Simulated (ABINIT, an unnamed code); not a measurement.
# How the form of the self-energy moves the gap of SiC (Moissanite), part 2 of 2

Aim: compare treatments of exchange, screening and correlation for the gap of SiC (Moissanite).

ABINIT 10.8.3.22 (patched build); LDA and many-body steps on it, plane waves. Known limits of the many-body steps: not at the basis limit; coarse k mesh.

So far. Step 5 (G0W0, Hybertsen-Louie plasmon pole): Against G0W0 in ABINIT (3×3×2 mesh, 58 bands, screening to 141.5 eV, Godby-Needs plasmon pole), the gap moves by −0.026 eV. Step 6 (G0W0, von der Linden-Horsch plasmon pole): Against G0W0 in ABINIT (3×3×2 mesh, 58 bands, screening to 141.5 eV, Godby-Needs plasmon pole), the gap moves by −0.067 eV.

## 7. One-shot COHSEX

This step: one-shot COHSEX on LDA, plane waves, norm-conserving pseudopotentials.

run.abi

```
acell 3*1.0 Angstrom
rprim 
  3.075999999976 0.000000000005 0.000000000000
  -1.537999999993 2.663894142018 0.000000000000
  0.000000000000 0.000000000000 5.048000000000
ntypat 2
znucl 14 6
natom 4
typat 1 1 2 2
xred 
  0.333333333333 0.666666666667 0.000000000000
  0.666666666667 0.333333333333 0.500000000000
  0.333333333333 0.666666666667 0.385000000000
  0.666666666667 0.333333333333 0.885000000000
pp_dirpath "pseudos"
pseudos "Si.upf, C.upf"
ecut 37
ngkpt 3 3 2
nshiftk 1
shiftk 0 0 0
kptopt 1
chksymbreak 0
istwfk *1
occopt 1
irdwfk 1
optdriver 4
nband 58
gwcalctyp 7
ecutsigx 37
symsigma 1
nkptgw 3
kptgw 
  0.0000000000 0.0000000000 0.0000000000
  0.3333333333 0.3333333333 0.0000000000
  0.3333333333 0.0000000000 0.0000000000
bdgw 
  6 10
  7 10
  7 10
ecuteps 5.2
irdscr 1
indata_prefix "in"
outdata_prefix "out"
tmpdata_prefix "tmp"
```

On the command line:

```bash
abinit run.abi > log
```

Numbers of over 12 decimals in the logs are rounded to 6 here.

Output:

```text
.Version 10.8.3.22 of ABINIT. v10.8.2 released Aug 2026.

 Symmetries : space group P6_3 m c (#186); Bravais hP (primitive hexag.)
[... echo of the input left out ...]
== DATASET  1 ==================================================================
-   mpi_nproc: 1, omp_nthreads: -1 (-1 if OMP is not activated)

--- !DatasetInfo
iteration_state: {dtset: 1, }
dimensions: {natom: 4, nkpt: 6, mband: 58, nsppol: 1, nspinor: 1, nspden: 1, mpw: 3018, }
cutoff_energies: {ecut:  37.0, pawecutdg:  -1.0, }
[...]
Band     E0 <VxcDFT>   SigX SigC(E0)      Z dSigC/dE  Sig(E)    E-E0       E
[...]
9  10.514 -10.835  -5.676  -6.066   1.000   0.000 -11.743  -0.908   9.606
       10  12.172 -11.492  -6.132  -6.225   1.000   0.000 -12.357  -0.865  11.307

== END DATASET(S) ==============================================================
================================================================================

 -outvars: echo values of variables after computation  --------
           etotal      0.0000000000E+00
            nband          58
             nkpt           6
          spgroup         186
 [... the other variables as echoed above ...]

 Calculation completed.
```

Hardware: 1 MPI rank of Arm Neoverse N1, shared host.

This step gave:

```
quasiparticle gap on the points computed              : 3.799 eV
starting gap on the mesh                              : 2.222 eV
k of the valence top                                  : 0, 0, 0
k of the conduction bottom                            : 0.3333, 0.3333, 0
least direct quasiparticle gap on the computed points : 6.187 eV
```

Against G0W0 in ABINIT (3×3×2 mesh, 58 bands, screening to 141.5 eV, Godby-Needs plasmon pole), the gap moves by +0.985 eV.

## 8. One-shot Hartree-Fock

This step: one-shot Hartree-Fock on LDA, plane waves, norm-conserving pseudopotentials.

Edit run.abi of step 7 so:

```diff
@@ -26,4 +26,4 @@
 optdriver 4
-nband 58
-gwcalctyp 7
+nband 12
+gwcalctyp 5
 ecutsigx 37
@@ -39,4 +39,4 @@
   7 10
-ecuteps 5.2
-irdscr 1
+ixc_sigma 40
+fftgw 31
 indata_prefix "in"
```

On the command line:

```bash
abinit run.abi > log
```

Output:

```text
.Version 10.8.3.22 of ABINIT. v10.8.2 released Aug 2026.

 Symmetries : space group P6_3 m c (#186); Bravais hP (primitive hexag.)
[... echo of the input left out ...]
== DATASET  1 ==================================================================
-   mpi_nproc: 1, omp_nthreads: -1 (-1 if OMP is not activated)

--- !DatasetInfo
iteration_state: {dtset: 1, }
dimensions: {natom: 4, nkpt: 6, mband: 12, nsppol: 1, nspinor: 1, nspden: 1, mpw: 3018, }
cutoff_energies: {ecut:  37.0, pawecutdg:  -1.0, }
[...]
Band     E0 <VxcDFT>   SigX SigC(E0)      Z dSigC/dE  Sig(E)    E-E0       E
[...]
9  10.514 -10.835  -5.676   0.000   1.000   0.000  -5.676   5.159  15.672
       10  12.172 -11.492  -6.132   0.000   1.000   0.000  -6.132   5.360  17.533

== END DATASET(S) ==============================================================
================================================================================

 -outvars: echo values of variables after computation  --------
           etotal      0.0000000000E+00
            nband          12
             nkpt           6
          spgroup         186
 [... the other variables as echoed above ...]

 Calculation completed.
```

This step gave:

```yaml
quasiparticle_gap_on_the_points_computed: 9.143 eV
starting_gap_on_the_mesh: 2.222 eV
k_of_the_valence_top: 0, 0, 0
k_of_the_conduction_bottom: 0.3333, 0.3333, 0
least_direct_quasiparticle_gap_on_the_computed_points: 12.36 eV
```

Against G0W0 in ABINIT (3×3×2 mesh, 58 bands, screening to 141.5 eV, Godby-Needs plasmon pole), the gap moves by +6.329 eV.

## 9. Screening, 3×3×2 mesh, 58 bands, screening to 141.5 eV

This step: RPA screening on LDA, plane waves, norm-conserving pseudopotentials.

Edit run.abi of step 8 so:

```diff
@@ -25,18 +25,14 @@
 irdwfk 1
-optdriver 4
-nband 12
-gwcalctyp 5
-ecutsigx 37
-symsigma 1
-nkptgw 3
-kptgw 
-  0.0000000000 0.0000000000 0.0000000000
-  0.3333333333 0.3333333333 0.0000000000
-  0.3333333333 0.0000000000 0.0000000000
-bdgw 
-  6 10
-  7 10
-  7 10
-ixc_sigma 40
-fftgw 31
+optdriver 3
+nband 58
+ecuteps 5.2
+inclvkb 2
+awtr 1
+symchi 1
+gwcalctyp 2
+nfreqre 16
+freqremax 40 eV
+nfreqim 8
+spmeth 1
+nomegasf 120
 indata_prefix "in"
```

On the command line:

```bash
abinit run.abi > log
```

Output:

```text
.Version 10.8.3.22 of ABINIT. v10.8.2 released Aug 2026.

 Symmetries : space group P6_3 m c (#186); Bravais hP (primitive hexag.)
[... echo of the input left out ...]
== DATASET  1 ==================================================================
-   mpi_nproc: 1, omp_nthreads: -1 (-1 if OMP is not activated)

--- !DatasetInfo
iteration_state: {dtset: 1, }
dimensions: {natom: 4, nkpt: 6, mband: 58, nsppol: 1, nspinor: 1, nspden: 1, mpw: 3018, }
cutoff_energies: {ecut:  37.0, pawecutdg:  -1.0, }
electrons: {nelect:   1.60000000E+01, charge:   0.00000000E+00, occopt:   1.00000000E+00, tsmear:   1.00000000E-02, }

 SCREENING: Calculation of the susceptibility and dielectric matrices

 Based on a program developped by R.W. Godby, V. Olevano, G. Onida, and L. Reining.
 Incorporated in ABINIT by V. Olevano, G.-M. Rignanese, and M. Torrent.
.Using double precision arithmetic ; gwpc =  8

[... cell and pseudopotentials left out ...]
--------------------------------------------------------------------------------

 ==== K-mesh for the wavefunctions ====
 Number of points in the irreducible wedge :     6
[... list of points left out ...]
 Together with 12 symmetry operations and time-reversal symmetry
 yields    18 points in the full Brillouin Zone.

 ==== Q-mesh for the screening function ====
 Number of points in the irreducible wedge :     6
[... list of points left out ...]
 Together with 12 symmetry operations and time-reversal symmetry
 yields    18 points in the full Brillouin Zone.

 setmesh: FFT mesh size selected  =    20x   20x   36
          total number of points  =        14400

 vcoul_init : cutoff-mode = AUXILIARY_FUNCTION
 q-points for optical limit:   1
     1)      0.000010    0.000020    0.000030

- screening: taking advantage of time-reversal symmetry
- Maximum band index for partially occupied states nbvw = 8
- Remaining bands to be divided among processors   nbcw = 50
- Number of bands treated by each node ~50

 Number of electrons calculated from density =   16.0000; Expected =   16.0000
 average of density, n =  0.057319
 r_s =    1.6089
 omega_plasma =   23.0944 [eV]

 calculating chi0 at frequencies [eV] :
  1    0.000000E+00    0.000000E+00
  2    2.666667E+00    0.000000E+00
  3    5.333333E+00    0.000000E+00
[...]
23    0.000000E+00    5.881732E+01
 24    0.000000E+00    8.281543E+01

--------------------------------------------------------------------------------
  q-point number  1        q = ( 0.000000, 0.000000, 0.000000) [r.l.u.]
--------------------------------------------------------------------------------
[... chi0 elements left out ...]
  [... further frequencies ...]

 No. of calculated frequencies >  15, stop printing
 For q-point:  0.000010 0.000020 0.000030
  dielectric constant =   8.8171
  dielectric constant without local fields =   9.6536

  Average fulfillment of the sum rule on Im[epsilon] for q-point    1 :     69.26  [%]
[... wings left out ...]
  q-point number  2        q = ( 0.333333, 0.000000, 0.000000) [r.l.u.]
--------------------------------------------------------------------------------
[... chi0 elements left out ...]
  [... further frequencies ...]

 No. of calculated frequencies >  15, stop printing
  Average fulfillment of the sum rule on Im[epsilon] for q-point    2 :     76.62  [%]

 [... 4 further q-points ...]
```

Numbers from this step:

```
ε∞ with local fields, on this mesh, along the program's q direction : 8.817
the same without local fields                                       : 9.654
plasma frequency                                                    : 23.09 eV
plane waves in the screening matrix                                 : 147
```

## 10. G0W0, contour deformation

This step: G0W0 on LDA, plane waves, norm-conserving pseudopotentials.

Edit run.abi of step 9 so:

```diff
@@ -25,14 +25,18 @@
 irdwfk 1
-optdriver 3
+optdriver 4
 nband 58
+gwcalctyp 2
+ecutsigx 37
+symsigma 1
+nkptgw 3
+kptgw 
+  0.0000000000 0.0000000000 0.0000000000
+  0.3333333333 0.3333333333 0.0000000000
+  0.3333333333 0.0000000000 0.0000000000
+bdgw 
+  6 10
+  7 10
+  7 10
 ecuteps 5.2
-inclvkb 2
-awtr 1
-symchi 1
-gwcalctyp 2
-nfreqre 16
-freqremax 40 eV
-nfreqim 8
-spmeth 1
-nomegasf 120
+irdscr 1
 indata_prefix "in"
```

On the command line:

```bash
abinit run.abi > log
```

Output:

```text
.Version 10.8.3.22 of ABINIT. v10.8.2 released Aug 2026.

 Symmetries : space group P6_3 m c (#186); Bravais hP (primitive hexag.)
[... echo of the input left out ...]
== DATASET  1 ==================================================================
-   mpi_nproc: 1, omp_nthreads: -1 (-1 if OMP is not activated)

--- !DatasetInfo
iteration_state: {dtset: 1, }
dimensions: {natom: 4, nkpt: 6, mband: 58, nsppol: 1, nspinor: 1, nspden: 1, mpw: 3018, }
cutoff_energies: {ecut:  37.0, pawecutdg:  -1.0, }
[...]
Band     E0 <VxcDFT>   SigX SigC(E0)      Z dSigC/dE  Sig(E)    E-E0       E
[...]
10  12.172 -11.492  -6.132  -4.265   0.810  -0.235 -10.605   0.887  13.059
       10   0.000   0.000   0.000   0.000   0.000   0.000   0.000   0.000   0.000

== END DATASET(S) ==============================================================
================================================================================

 -outvars: echo values of variables after computation  --------
           etotal      0.0000000000E+00
            nband          58
             nkpt           6
          spgroup         186
 [... the other variables as echoed above ...]

 Calculation completed.
```

This step gave:

| Quantity | Value |
| --- | --- |
| G0W0 gap on the points computed | 2.861 eV |
| starting gap on the mesh | 2.222 eV |
| k of the valence top | 0, 0, 0 |
| k of the conduction bottom | 0.3333, 0.3333, 0 |
| least direct G0W0 gap on the computed points | 5.271 eV |

Against G0W0 in ABINIT (3×3×2 mesh, 58 bands, screening to 141.5 eV, Godby-Needs plasmon pole), the gap moves by +0.047 eV.

## 11. The runs together

| run | mesh | bands | screening cutoff (eV) | DFT gap (eV) | gap on the mesh (eV) | direct (eV) | ε∞ used |
| --- | --- | --- | --- | --- | --- | --- | --- |
| G0W0, Godby-Needs plasmon pole | 3×3×2 | 58 | 141.5 | 2.222 | 2.814 | 5.237 | 8.80 |
| G0W0, Hybertsen-Louie plasmon pole | 3×3×2 | 58 | 141.5 | 2.222 | 2.788 | 5.268 | 8.80 |
| G0W0, von der Linden-Horsch plasmon pole | 3×3×2 | 58 | 141.5 | 2.222 | 2.747 | 5.220 | 8.80 |
| one-shot COHSEX | 3×3×2 | 58 | 141.5 | 2.222 | 3.799 | 6.187 | 8.80 |
| one-shot Hartree-Fock | 3×3×2 | - | - | 2.222 | 9.143 | 12.359 | - |
| G0W0, contour deformation | 3×3×2 | 58 | 141.5 | 2.222 | 2.861 | 5.271 | 8.82 |

## 12. Summary of results

```
G0W0, Godby-Needs plasmon pole           : 2.814 eV
G0W0, Hybertsen-Louie plasmon pole       : 2.788 eV
G0W0, von der Linden-Horsch plasmon pole : 2.747 eV
one-shot COHSEX                          : 3.799 eV
one-shot Hartree-Fock                    : 9.143 eV
G0W0, contour deformation                : 2.861 eV
known limits                             : not at the basis limit; coarse k mesh
```

In words: G0W0, Hybertsen-Louie plasmon pole: −0.026 eV against G0W0, Godby-Needs plasmon pole. G0W0, von der Linden-Horsch plasmon pole: −0.067 eV against G0W0, Godby-Needs plasmon pole. One-shot COHSEX: +0.985 eV against G0W0, Godby-Needs plasmon pole. One-shot Hartree-Fock: +6.329 eV against G0W0, Godby-Needs plasmon pole. G0W0, contour deformation: +0.047 eV against G0W0, Godby-Needs plasmon pole. Bare exchange alone opens the gap to 9.14 eV; against G0W0, correlation takes back 6.33 eV. Static COHSEX lies above G0W0: it lacks the factor Z and overstates the Coulomb hole of the filled states. Against experiment, by G0W0, Godby-Needs plasmon pole: the gap of 2.81 eV lies −0.52 eV from the measured 3.33 eV (kind not stated, quoted 2020). These are gaps on the mesh, at modest bands and cutoff. The calculation has static nuclei and no excitons; a measured gap holds zero-point and thermal motion, which mostly lowers it. Bands and cutoff are finite, so the gap is not at the basis limit. The miss can reach some tenths of an eV and take either sign; the mesh is an error of its own. In the G0W0 runs levels were corrected at 3 k points alone, so a gap called «on the mesh» is the least over those, and an edge elsewhere would be missed. The 3×3×2 mesh is coarse for this cell, which bears on the long-range parts of exchange and screening.

[Paths, hosts, dates, memory and timing lines, banners, echoed tables and standing remarks are left out of the program output.]

[Logs are printed without paths, hosts, clocks, repeated set-up lines and the standing remarks that a program may print on its own settings, such as how far it seeks lower states.]

[Runs of the session that timed out or met a known fault of the program may be left out.]

[Hosts, paths, dates, database ids (printed as entryN), source tags and the programs' standing remarks are cut or masked in the printed files.]

[G0W0 gaps are taken among the corrected bands and points alone; a level outside them can change the order at an edge.]

[Where the unnamed code stands beside ABINIT at settings called matched, ABINIT's density can come from a denser mesh and the files from another edition; pairs whose starting gaps differed by over 0.03 eV were left out, so agreement reads better than it is.]
